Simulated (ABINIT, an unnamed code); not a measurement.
# LiCl (P6_3mc): G0W0 on several meshes in ABINIT

How does the mesh move the gap of LiCl (P6_3mc)?

Calculated with ABINIT 10.8.3; LDA and many-body steps on it, plane waves.

Most raw output is cut from this account.

### 1. The starting structure

The structure is hexagonal, space group P6_3mc (No. 186). Conventional cell: a = 3.925 Å, b = 3.925 Å, c = 6.357 Å, α = 90.00°, β = 90.00°, γ = 120.00°. Nearest to Li lie 4 Cl at 2.40 Å. Cl has 4 Li at 2.40 Å nearest. Farther neighbours and most contacts between anions are not listed.

The cell and positions are those that the Materials Project relaxed with its own functionals (PBE, PBE+U or r2SCAN), kept fixed. This is not the form that LiCl usually takes at ambient conditions.

### 2. Empty states on the mesh, 3×3×2 mesh, 222 bands

This step: ABINIT 10.8.3; DFT, LDA, plane waves, norm-conserving pseudopotentials.

The sums over transitions need many empty states on a uniform mesh; this step solves for them.

Input file run.abi:

```
acell 3*1.0 Angstrom
rprim 
  3.924882208329 0.000000000018 0.000000000000
  -1.962441104180 3.399047699266 0.000000000000
  0.000000000000 0.000000000000 6.357161000000
ntypat 2
znucl 3 17
natom 4
typat 1 1 2 2
xred 
  0.666666666667 0.333333333333 0.876017000000
  0.333333333333 0.666666666667 0.376017000000
  0.666666666667 0.333333333333 0.498984000000
  0.333333333333 0.666666666667 0.998984000000
pp_dirpath "pseudos"
pseudos "Li.upf, Cl.upf"
ecut 33
ngkpt 3 3 2
nshiftk 1
shiftk 0 0 0
kptopt 1
chksymbreak 0
iscf -2
irdden 1
istwfk *1
nband 222
nbdbuf 20
tolwfr 1e-09
nstep 60
prtvol 0
indata_prefix "in"
outdata_prefix "out"
tmpdata_prefix "tmp"
```

The run is started by

```
$ OMP_NUM_THREADS=1 mpirun -n 4 abinit run.abi > log
```

Wall time 95 s (4 MPI ranks of Arm Neoverse V1, shared host); peak memory 0.48 GiB.

Numbers from this step:

```
gap                                                           : 5.518 eV
k of the valence top                                          : 0, 0, 0
k of the conduction bottom                                    : 0, 0, 0
least direct gap                                              : 5.518 eV
k points computed                                             : 6
lowest point of the top converged band, above the valence top : 94.7324 eV
```

On this mesh the gap is 5.518 eV.

The density comes from a self-consistent run that is not shown.

### 3. Screening, 3×3×2 mesh, 88 bands, screening to 114.3 eV

The RPA dielectric matrix is built and inverted for each q.

This step: RPA screening on LDA, plane waves, norm-conserving pseudopotentials.

Edit run.abi of step 2 so:

```diff
@@ -22,10 +22,11 @@
 chksymbreak 0
-iscf -2
-irdden 1
 istwfk *1
-nband 222
-nbdbuf 20
-tolwfr 1e-09
-nstep 60
-prtvol 0
+occopt 1
+irdwfk 1
+optdriver 3
+nband 88
+ecuteps 4.2
+inclvkb 2
+awtr 1
+symchi 1
 indata_prefix "in"
```

Wall time 12 s (4 MPI ranks); peak memory 0.96 GiB; 48 s of CPU time.

Numbers from this step:

| Quantity | Value |
| --- | --- |
| ε∞ with local fields, on this mesh, along the program's q direction | 2.442 |
| the same without local fields | 2.892 |
| plasma frequency | 18.03 eV |
| plane waves in the screening matrix | 245 |

Local fields lower ε∞ by 16 %. On a Γ-centred mesh this coarse the value itself is usually too large, while a short band sum pulls it down.

### 4. 3×3×2

The self-energy is evaluated for the states that the input lists, and the levels follow from it, in one-shot runs by the linearised quasiparticle equation.

This step: G0W0 on LDA, plane waves, norm-conserving pseudopotentials.

Edit run.abi of step 3 so:

```diff
@@ -25,8 +25,15 @@
 irdwfk 1
-optdriver 3
+optdriver 4
 nband 88
+gwcalctyp 0
+ecutsigx 33
+symsigma 1
+nkptgw 1
+kptgw 
+  0.0000000000 0.0000000000 0.0000000000
+bdgw 
+  8 12
 ecuteps 4.2
-inclvkb 2
-awtr 1
-symchi 1
+irdscr 1
+ppmodel 1
 indata_prefix "in"
```

Elapsed: 4.3 s, on 4 MPI ranks; peak memory 0.68 GiB; 17 s of CPU time.

Numbers from this step:

| Property | Result |
| --- | --- |
| G0W0 gap on the points computed | 8.517 eV |
| starting gap on the mesh | 5.518 eV |
| k of the valence top | 0, 0, 0 |
| k of the conduction bottom | 0, 0, 0 |
| Z at the valence top | 0.808 |
| Z at the conduction bottom | 0.859 |
| least direct G0W0 gap on the computed points | 8.517 eV |

The gap on the mesh goes from 5.52 eV to 8.52 eV, a correction of +3.00 eV.

### 5. Empty states on the mesh, 6×6×4 mesh, 96 bands

This step: DFT, LDA, plane waves, norm-conserving pseudopotentials.

Edit run.abi of step 4 so:

```diff
@@ -17,3 +17,3 @@
 ecut 33
-ngkpt 3 3 2
+ngkpt 6 6 4
 nshiftk 1
@@ -22,18 +22,10 @@
 chksymbreak 0
+iscf -2
+irdden 1
 istwfk *1
-occopt 1
-irdwfk 1
-optdriver 4
-nband 88
-gwcalctyp 0
-ecutsigx 33
-symsigma 1
-nkptgw 1
-kptgw 
-  0.0000000000 0.0000000000 0.0000000000
-bdgw 
-  8 12
-ecuteps 4.2
-irdscr 1
-ppmodel 1
+nband 96
+nbdbuf 8
+tolwfr 1e-09
+nstep 60
+prtvol 0
 indata_prefix "in"
```

Wall time 74 s (4 MPI ranks); peak memory 0.51 GiB; 4.9 min of CPU time.

This step gave:

| Item | Value |
| --- | --- |
| gap | 5.518 eV |
| k of the valence top | 0, 0, 0 |
| k of the conduction bottom | 0, 0, 0 |
| least direct gap | 5.518 eV |
| k points computed | 21 |
| lowest point of the top converged band, above the valence top | 50.2124 eV |

On this mesh the gap is 5.518 eV.

### 6. Screening, 6×6×4 mesh, 88 bands, screening to 114.3 eV

This step: RPA screening on LDA, plane waves, norm-conserving pseudopotentials.

Edit run.abi of step 5 so:

```diff
@@ -22,10 +22,11 @@
 chksymbreak 0
-iscf -2
-irdden 1
 istwfk *1
-nband 96
-nbdbuf 8
-tolwfr 1e-09
-nstep 60
-prtvol 0
+occopt 1
+irdwfk 1
+optdriver 3
+nband 88
+ecuteps 4.2
+inclvkb 2
+awtr 1
+symchi 1
 indata_prefix "in"
```

The job ended after 3.4 min (4 MPI ranks; peak memory 2.3 GiB).

Numbers from this step:

| Item | Value |
| --- | --- |
| ε∞ with local fields, on this mesh, along the program's q direction | 2.369 |
| the same without local fields | 2.814 |
| plasma frequency | 18.03 eV |
| plane waves in the screening matrix | 245 |

### 7. 6×6×4

This step: G0W0 on LDA, plane waves, norm-conserving pseudopotentials.

Edit run.abi of step 6 so:

```diff
@@ -25,8 +25,15 @@
 irdwfk 1
-optdriver 3
+optdriver 4
 nband 88
+gwcalctyp 0
+ecutsigx 33
+symsigma 1
+nkptgw 1
+kptgw 
+  0.0000000000 0.0000000000 0.0000000000
+bdgw 
+  8 12
 ecuteps 4.2
-inclvkb 2
-awtr 1
-symchi 1
+irdscr 1
+ppmodel 1
 indata_prefix "in"
```

It took 10 s on 4 MPI ranks; peak memory 2 GiB; 40 s of CPU time.

Numbers from this step:

```yaml
g0w0_gap_on_the_points_computed: 8.595 eV
starting_gap_on_the_mesh: 5.518 eV
k_of_the_valence_top: 0, 0, 0
k_of_the_conduction_bottom: 0, 0, 0
z_at_the_valence_top: 0.806
z_at_the_conduction_bottom: 0.859
least_direct_g0w0_gap_on_the_computed_points: 8.595 eV
```

Against G0W0 in ABINIT (3×3×2 mesh, 88 bands, screening to 114.3 eV, Godby-Needs plasmon pole), the gap moves by +0.078 eV.

### 8. Side by side

Times are wall times on 4 MPI ranks of Arm Neoverse V1, shared host, good to a factor of about two. A run's time includes the screening step that it read.

```csv
run,mesh,bands,screening cutoff (eV),DFT gap (eV),gap on the mesh (eV),direct (eV),ε∞ used,time
3×3×2,3×3×2,88,114.3,5.518,8.517,8.517,2.44,16 s
6×6×4,6×6×4,88,114.3,5.518,8.595,8.595,2.37,3.6 min
```

### 9. Outcome

| Property | Result |
| --- | --- |
| 3×3×2 | 8.517 eV |
| 6×6×4 | 8.595 eV |
| known limits | not at the basis limit; coarse k mesh |

**Reading.** 6×6×4: +0.078 eV against 3×3×2. Bands and cutoff are finite, so the gap is not at the basis limit. The miss can reach some tenths of an eV and take either sign; the mesh is an error of its own. In the G0W0 runs levels were corrected at 1 k point alone, so a gap called «on the mesh» is the least over those, and an edge elsewhere would be missed. The 3×3×2 mesh is coarse for this cell, which bears on the long-range parts of exchange and screening.

[Paths, hosts, dates, memory and timing lines, banners, echoed tables and standing remarks are left out of the program output.]

[Logs are printed without paths, hosts, clocks, repeated set-up lines and the standing remarks that a program may print on its own settings, such as how far it seeks lower states.]

[Runs of the session that timed out or met a known fault of the program may be left out.]

[Hosts, paths, dates, database ids (printed as entryN), source tags and the programs' standing remarks are cut or masked in the printed files.]

[G0W0 gaps are taken among the corrected bands and points alone; a level outside them can change the order at an edge.]

[Where the unnamed code stands beside ABINIT at settings called matched, ABINIT's density can come from a denser mesh and the files from another edition; pairs whose starting gaps differed by over 0.03 eV were left out, so agreement reads better than it is.]
